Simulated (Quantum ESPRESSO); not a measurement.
# Al (Fm-3m): a volume series of phonon spectra, part 2 of 7

Aim: how the vibrations of Al shift with volume, and the expansion that follows.

Measurements to reproduce:
- volume expansion coefficient 69 1e-6/K and heat capacity C_P per formula unit 24.2 J/mol/K near room temperature (given in “High-Throughput Prediction of Finite-Temperature Properties using the Quasi-Harmonic Approximation”, 2016, arXiv:1603.06924)

Quantum ESPRESSO 7.5; DFT PBEsol, scalar-relativistic, plane waves, GBRV ultrasoft pseudopotentials.

So far. Step 2 (A first coarse run): The start is under -2.0 GPa at this level and looks like a metal on this mesh.

## (3) Relaxation

Phonons are second derivatives about a minimum, so cell and atoms are relaxed first, inside the symmetry of the start.

relax.in

```
&CONTROL
  calculation   = 'vc-relax'
  prefix        = 'x'
  outdir        = './tmp'
  pseudo_dir    = './pseudo'
  tprnfor       = .true.
  tstress       = .true.
  forc_conv_thr = 2.0d-05
  etot_conv_thr = 1.0d-07
  nstep         = 40
/
&SYSTEM
  ibrav       = 0
  nat         = 1
  ntyp        = 1
  ecutwfc     = 40.0
  ecutrho     = 240.0
  occupations = 'smearing'
  smearing    = 'mv'
  degauss     = 0.02
/
&ELECTRONS
  conv_thr         = 1.0d-11
  mixing_beta      = 0.7
  electron_maxstep = 100
/
&IONS
/
&CELL
  press_conv_thr = 0.1
/
ATOMIC_SPECIES
 Al     26.9815  Al.upf
CELL_PARAMETERS angstrom
     0.000000000    2.024805000    2.024805000
     2.024805000    0.000000000    2.024805000
     2.024805000    2.024805000    0.000000000
ATOMIC_POSITIONS crystal
 Al     0.000000000   0.000000000   0.000000000
K_POINTS automatic
 10 10 10 0 0 0
```

Run with:

```
$ OMP_NUM_THREADS=1 mpirun -n 8 pw.x -nk 8 -in relax.in > relax.out
```

The log of the run:

```text
[banner, memory and clock lines left out]
Program PWSCF v.7.5

     Message from routine setup:
     using ibrav=0 with symmetry is DISCOURAGED, use correct ibrav instead

     G-vector sticks info

     bravais-lattice index     =            0
     lattice parameter (alat)  =       5.4112  a.u.
     unit-cell volume          =     112.0408 (a.u.)^3
     number of atoms/cell      =            1
     number of atomic types    =            1
     number of electrons       =         3.00
     number of Kohn-Sham states=            6
     kinetic-energy cutoff     =      40.0000  Ry
     charge density cutoff     =     240.0000  Ry
     scf convergence threshold =      1.0E-11
     mixing beta               =       0.7000
     number of iterations used =            8  plain     mixing
     energy convergence thresh.=      1.0E-07
     force convergence thresh. =      2.0E-05
     press convergence thresh. =      1.0E-01
     Exchange-correlation= SLA  PW   PSX  PSC
                           (   1   4  10   8   0   0   0)
     nstep                     =           40

     celldm(1)=   5.411243  celldm(2)=   0.000000  celldm(3)=   0.000000
     celldm(4)=   0.000000  celldm(5)=   0.000000  celldm(6)=   0.000000

     crystal axes: (cart. coord. in units of alat)
               a(1) = (   0.000000   0.707107   0.707107 )
               a(2) = (   0.707107   0.000000   0.707107 )
               a(3) = (   0.707107   0.707107   0.000000 )

     reciprocal axes: (cart. coord. in units 2 pi/alat)
               b(1) = ( -0.707107  0.707107  0.707107 )
               b(2) = (  0.707107 -0.707107  0.707107 )
               b(3) = (  0.707107  0.707107 -0.707107 )

     PseudoPot. # 1 for Al read from file:
     ./pseudo/Al.upf
     Pseudo is Ultrasoft + core correction, Zval =  3.0
     Using radial grid of  893 points,  3 beta functions with:
                l(1) =   0
                l(2) =   1
                l(3) =   2
     Q(r) pseudized with  8 coefficients,  rinner =    0.900   0.900   0.900
                                                       0.900   0.900

     atomic species   valence    mass     pseudopotential
     Al                3.00    26.98150     Al( 1.00)

     48 Sym. Ops., with inversion, found

   Cartesian axes

     site n.     atom                  positions (alat units)
         1        Al     tau(   1) = (   0.0000000   0.0000000   0.0000000  )

     number of k points=    47  Marzari-Vanderbilt smearing, width (Ry)=  0.0200
                       cart. coord. in units 2pi/alat
        k(    1) = (   0.0000000   0.0000000   0.0000000), wk =   0.0020000
        k(    2) = (   0.0707107   0.0707107  -0.0707107), wk =   0.0160000
        k(    3) = (   0.1414214   0.1414214  -0.1414214), wk =   0.0160000
        k(    4) = (   0.2121320   0.2121320  -0.2121320), wk =   0.0160000
        k(    5) = (   0.2828427   0.2828427  -0.2828427), wk =   0.0160000
        k(    6) = (  -0.3535534  -0.3535534   0.3535534), wk =   0.0080000
        k(    7) = (   0.1414214  -0.0000000   0.0000000), wk =   0.0120000
        k(    8) = (   0.2121320   0.0707107  -0.0707107), wk =   0.0480000
        k(    9) = (   0.2828427   0.1414214  -0.1414214), wk =   0.0480000
        k(   10) = (   0.3535534   0.2121320  -0.2121320), wk =   0.0480000
        k(   11) = (  -0.2828427  -0.4242641   0.4242641), wk =   0.0480000
        k(   12) = (  -0.2121320  -0.3535534   0.3535534), wk =   0.0480000
        k(   13) = (  -0.1414214  -0.2828427   0.2828427), wk =   0.0480000
        k(   14) = (  -0.0707107  -0.2121320   0.2121320), wk =   0.0480000
        k(   15) = (   0.0000000  -0.1414214   0.1414214), wk =   0.0240000
        k(   16) = (   0.2828427  -0.0000000   0.0000000), wk =   0.0120000
[...]
Dense  grid:     7119 G-vectors     FFT dimensions: (  27,  27,  27)

     Smooth grid:     3839 G-vectors     FFT dimensions: (  24,  24,  24)

     Initial potential from superposition of free atoms

     starting charge       2.9976, renormalised to       3.0000
     Starting wfcs are    4 randomized atomic wfcs +    2 random wfcs

     per-process dynamical memory:     9.6 Mb

     Self-consistent Calculation

     iteration #  1     ecut=    40.00 Ry     beta= 0.70
     Davidson diagonalization with overlap
     ethr =  1.00E-02,  avg # of iterations =  5.4

     Threshold (ethr) on eigenvalues was too large:
     Diagonalizing with lowered threshold

     Davidson diagonalization with overlap
     ethr =  2.00E-04,  avg # of iterations =  2.3

     total energy              =      -6.66288337 Ry
     estimated scf accuracy    <       0.00598933 Ry

     iteration #  2     ecut=    40.00 Ry     beta= 0.70
     Davidson diagonalization with overlap
     ethr =  2.00E-04,  avg # of iterations =  1.0

     total energy              =      -6.66292414 Ry
     estimated scf accuracy    <       0.00032723 Ry

     iteration #  3     ecut=    40.00 Ry     beta= 0.70
     Davidson diagonalization with overlap
     ethr =  1.09E-05,  avg # of iterations =  2.1

     total energy              =      -6.66293861 Ry
     estimated scf accuracy    <       0.00000098 Ry

     iteration #  4     ecut=    40.00 Ry     beta= 0.70
     Davidson diagonalization with overlap
     ethr =  3.28E-08,  avg # of iterations =  2.9

     total energy              =      -6.66293909 Ry
     estimated scf accuracy    <          8.3E-09 Ry

     iteration #  5     ecut=    40.00 Ry     beta= 0.70
     Davidson diagonalization with overlap
     ethr =  2.77E-10,  avg # of iterations =  2.2

     total energy              =      -6.66293909 Ry
     estimated scf accuracy    <          5.1E-10 Ry

     iteration #  6     ecut=    40.00 Ry     beta= 0.70
     Davidson diagonalization with overlap
     ethr =  1.70E-11,  avg # of iterations =  1.1

     End of self-consistent calculation

          k = 0.0000 0.0000 0.0000 (   531 PWs)   bands (ev):

    -3.3380  20.3526  20.3527  21.5758  21.5758  21.5758

          k = 0.0707 0.0707-0.0707 (   495 PWs)   bands (ev):

    -3.0673  17.0456  19.5727  19.5727  22.3277  22.7411

          k = 0.1414 0.1414-0.1414 (   489 PWs)   bands (ev):

    -2.2580  13.0855  18.8054  18.8054  22.0684  23.2004

          k = 0.2121 0.2121-0.2121 (   483 PWs)   bands (ev):

    -0.9178   9.4129  18.4523  18.4523  21.5149  21.5149

          k = 0.2828 0.2828-0.2828 (   477 PWs)   bands (ev):

     0.9395   6.1367  18.5414  18.5414  20.0956  20.0956

          k =-0.3536-0.3536 0.3536 (   476 PWs)   bands (ev):

     3.1854   3.4152  18.9818  18.9818  19.2057  19.2057

[...]
crystal axes: (cart. coord. in units of alat)
               a(1) = (  -0.000000   0.700750   0.700750 )
               a(2) = (   0.700750  -0.000000   0.700750 )
               a(3) = (   0.700750   0.700750  -0.000000 )

     reciprocal axes: (cart. coord. in units 2 pi/alat)
               b(1) = ( -0.713522  0.713522  0.713522 )
               b(2) = (  0.713522 -0.713522  0.713522 )
               b(3) = (  0.713522  0.713522 -0.713522 )

     PseudoPot. # 1 for Al read from file:
     ./pseudo/Al.upf
     Pseudo is Ultrasoft + core correction, Zval =  3.0
     Using radial grid of  893 points,  3 beta functions with:
                l(1) =   0
                l(2) =   1
                l(3) =   2
     Q(r) pseudized with  8 coefficients,  rinner =    0.900   0.900   0.900
                                                       0.900   0.900

     atomic species   valence    mass     pseudopotential
     Al                3.00    26.98150     Al( 1.00)

     48 Sym. Ops., with inversion, found

   Cartesian axes

     site n.     atom                  positions (alat units)
         1        Al     tau(   1) = (   0.0000000   0.0000000   0.0000000  )

     number of k points=    47  Marzari-Vanderbilt smearing, width (Ry)=  0.0200
                       cart. coord. in units 2pi/alat
[...]
k(   40) = (   0.0000000  -0.2854086   0.4281129), wk =   0.0480000
        k(   41) = (  -0.1427043  -0.5708172   0.7135216), wk =   0.0480000
        k(   42) = (  -0.0713522  -0.4994651   0.6421694), wk =   0.0960000
        k(   43) = (   0.0000000  -0.4281129   0.5708172), wk =   0.0480000
        k(   44) = (  -0.7135216   0.1427043  -0.0000000), wk =   0.0240000
        k(   45) = (  -0.1427043  -0.4281129   0.7135216), wk =   0.0480000
        k(   46) = (  -0.0713522  -0.3567608   0.6421694), wk =   0.0480000
        k(   47) = (  -0.7135216   0.2854086   0.0000000), wk =   0.0240000

     Dense  grid:     6855 G-vectors     FFT dimensions: (  27,  27,  27)

     Smooth grid:     3719 G-vectors     FFT dimensions: (  24,  24,  24)

     Initial potential from superposition of free atoms

     starting charge       2.9976, renormalised to       3.0000
     Starting wfcs are    4 randomized atomic wfcs +    2 random wfcs

     per-process dynamical memory:     9.8 Mb

     Self-consistent Calculation

     iteration #  1     ecut=    40.00 Ry     beta= 0.70
     Davidson diagonalization with overlap
     ethr =  1.00E-06,  avg # of iterations = 14.1

     total energy              =      -6.66310479 Ry
     estimated scf accuracy    <       0.00600154 Ry

     iteration #  2     ecut=    40.00 Ry     beta= 0.70
     Davidson diagonalization with overlap
     ethr =  2.00E-04,  avg # of iterations =  1.0

     total energy              =      -6.66313181 Ry
     estimated scf accuracy    <       0.00033658 Ry

     iteration #  3     ecut=    40.00 Ry     beta= 0.70
     Davidson diagonalization with overlap
     ethr =  1.12E-05,  avg # of iterations =  1.1

     total energy              =      -6.66314611 Ry
     estimated scf accuracy    <       0.00000101 Ry

     iteration #  4     ecut=    40.00 Ry     beta= 0.70
     Davidson diagonalization with overlap
     ethr =  3.36E-08,  avg # of iterations =  2.1

     total energy              =      -6.66314663 Ry
     estimated scf accuracy    <       0.00000001 Ry

     iteration #  5     ecut=    40.00 Ry     beta= 0.70
     Davidson diagonalization with overlap
     ethr =  3.54E-10,  avg # of iterations =  1.9

     total energy              =      -6.66314663 Ry
     estimated scf accuracy    <          5.7E-10 Ry

     iteration #  6     ecut=    40.00 Ry     beta= 0.70
     Davidson diagonalization with overlap
     ethr =  1.89E-11,  avg # of iterations =  1.3

     total energy              =      -6.66314663 Ry
     estimated scf accuracy    <          1.3E-11 Ry

     iteration #  7     ecut=    40.00 Ry     beta= 0.70
     Davidson diagonalization with overlap
     ethr =  4.42E-13,  avg # of iterations =  1.5

     End of self-consistent calculation

          k = 0.0000 0.0000 0.0000 (   459 PWs)   bands (ev):

[...]
k = 0.2854 0.1427-0.1427 (   468 PWs)   bands (ev):

[...]
k = 0.3568 0.2141-0.2141 (   462 PWs)   bands (ev):

[...]
k = 0.0000-0.1427 0.1427 (   473 PWs)   bands (ev):

[...]
k = 0.2854-0.0000 0.0000 (   472 PWs)   bands (ev):

[...]
k = 0.3568 0.0714-0.0714 (   471 PWs)   bands (ev):

[...]
k = 0.4281 0.1427-0.1427 (   465 PWs)   bands (ev):

[...]
k = 0.0000-0.2854 0.2854 (   475 PWs)   bands (ev):

[...]
k = 0.4281-0.0000 0.0000 (   464 PWs)   bands (ev):

[...]
k = 0.4995 0.0714-0.0714 (   463 PWs)   bands (ev):

[...]
k = 0.5708-0.0000 0.0000 (   460 PWs)   bands (ev):

[...]
k = 0.0000-0.5708 0.5708 (   468 PWs)   bands (ev):

[...]
k =-0.7135 0.0000-0.0000 (   468 PWs)   bands (ev):

[...]
k = 0.2854 0.1427-0.0000 (   471 PWs)   bands (ev):

[...]
k = 0.3568 0.2141-0.0714 (   467 PWs)   bands (ev):

[...]
k =-0.2141-0.3568 0.4995 (   460 PWs)   bands (ev):

[...]
k = 0.4281 0.1427-0.0000 (   465 PWs)   bands (ev):

[...]
k =-0.2141-0.4995 0.6422 (   465 PWs)   bands (ev):

[...]
k =-0.1427-0.4281 0.5708 (   462 PWs)   bands (ev):

[...]
k =-0.0714-0.3568 0.4995 (   467 PWs)   bands (ev):

[...]
k = 0.0000-0.2854 0.4281 (   464 PWs)   bands (ev):

[...]
k =-0.1427-0.5708 0.7135 (   463 PWs)   bands (ev):

[...]
k =-0.0714-0.4995 0.6422 (   467 PWs)   bands (ev):

[...]
k = 0.0000-0.4281 0.5708 (   464 PWs)   bands (ev):

     5.6434   6.7633   8.2827  12.7356  19.4940  25.6436

          k =-0.7135 0.1427-0.0000 (   460 PWs)   bands (ev):

     5.4050   6.8110  10.4920  11.9804  17.2539  19.4497

          k =-0.1427-0.4281 0.7135 (   459 PWs)   bands (ev):

     3.9169   8.4596   9.8881  11.1829  21.9151  23.2372

          k =-0.0714-0.3568 0.6422 (   468 PWs)   bands (ev):

     6.0694   6.3497   9.6600  10.3922  22.8721  23.3367

          k =-0.7135 0.2854 0.0000 (   470 PWs)   bands (ev):

     6.4239   7.7904   8.1206   9.8122  21.5959  23.1357

     the Fermi energy is     8.1956 ev

!    total energy              =      -6.66314663 Ry
     estimated scf accuracy    <          4.5E-14 Ry
     smearing contrib. (-TS)   =      -0.00045488 Ry
     internal energy E=F+TS    =      -6.66269176 Ry

     The total energy is F=E-TS. E is the sum of the following terms:
     one-electron contribution =       3.03343017 Ry
     hartree contribution      =       0.00819489 Ry
     xc contribution           =      -4.26331572 Ry
     ewald contribution        =      -5.44100110 Ry

     convergence has been achieved in   7 iterations

     Forces acting on atoms (cartesian axes, Ry/au):

     atom    1 type  1   force =     0.00000000    0.00000000    0.00000000

     Total force =     0.000000     Total SCF correction =     0.000000

     Computing stress (Cartesian axis) and pressure

          total   stress  (Ry/bohr**3)                   (kbar)     P=        0.03
   0.00000020   0.00000000  -0.00000000            0.03        0.00       -0.00
   0.00000000   0.00000020  -0.00000000            0.00        0.03       -0.00
  -0.00000000  -0.00000000   0.00000020           -0.00       -0.00        0.03

     XML data file, charge density, pseudopotentials, collected wavefunctions
```

Run time: 4.3 s. Hardware: 8 MPI ranks of Intel Xeon Platinum 8259CL at 2.50GHz (Skylake/Cascade Lake), shared host.

Relaxation path:

```tsv
step	energy less that of the first step (eV)	largest force (eV/Å)	volume (Å³)
1	0.0000	0.0000	16.60
2	-0.0017	0.0000	16.43
3	-0.0028	0.0000	16.19
4	-0.0028	0.0000	16.16
5	-0.0028	0.0000	16.16
6	-0.0028	0.0000	16.16
```

```tsv
conventional cell, symmetrised	before	after	change
a (Å)	4.050	4.013	-0.9 %
b (Å)	4.050	4.013	-0.9 %
c (Å)	4.050	4.013	-0.9 %
volume (Å³/atom)	16.60	16.16	-2.7 %
```

The relaxed structure:

```xyz
1
Lattice="0.0000 2.0066 2.0066 2.0066 0.0000 2.0066 2.0066 2.0066 0.0000" Properties=species:S:1:pos:R:3 pbc="T T T"
Al    0.0000    0.0000    0.0000
```

This step gave:

```yaml
volume_per_atom: 16.16 Å³
pressure: 0.003000 GPa
```

After the last step pw.x solved the final cell once more on a basis chosen for it, which moves the energy without moving the atoms.

[end of part 2 of 7]

[Logs are printed without paths, hosts, clocks, repeated set-up lines and the standing remarks that a program may print on its own settings, such as how far it seeks lower states.]

[Hosts, paths, dates, database ids (printed as entryN), source tags and the programs' standing remarks are cut or masked in the printed files.]

[A step with changed settings may run another functional than the one named; its input shows which.]

[Of the runs on displaced cells, only some may be shown.]
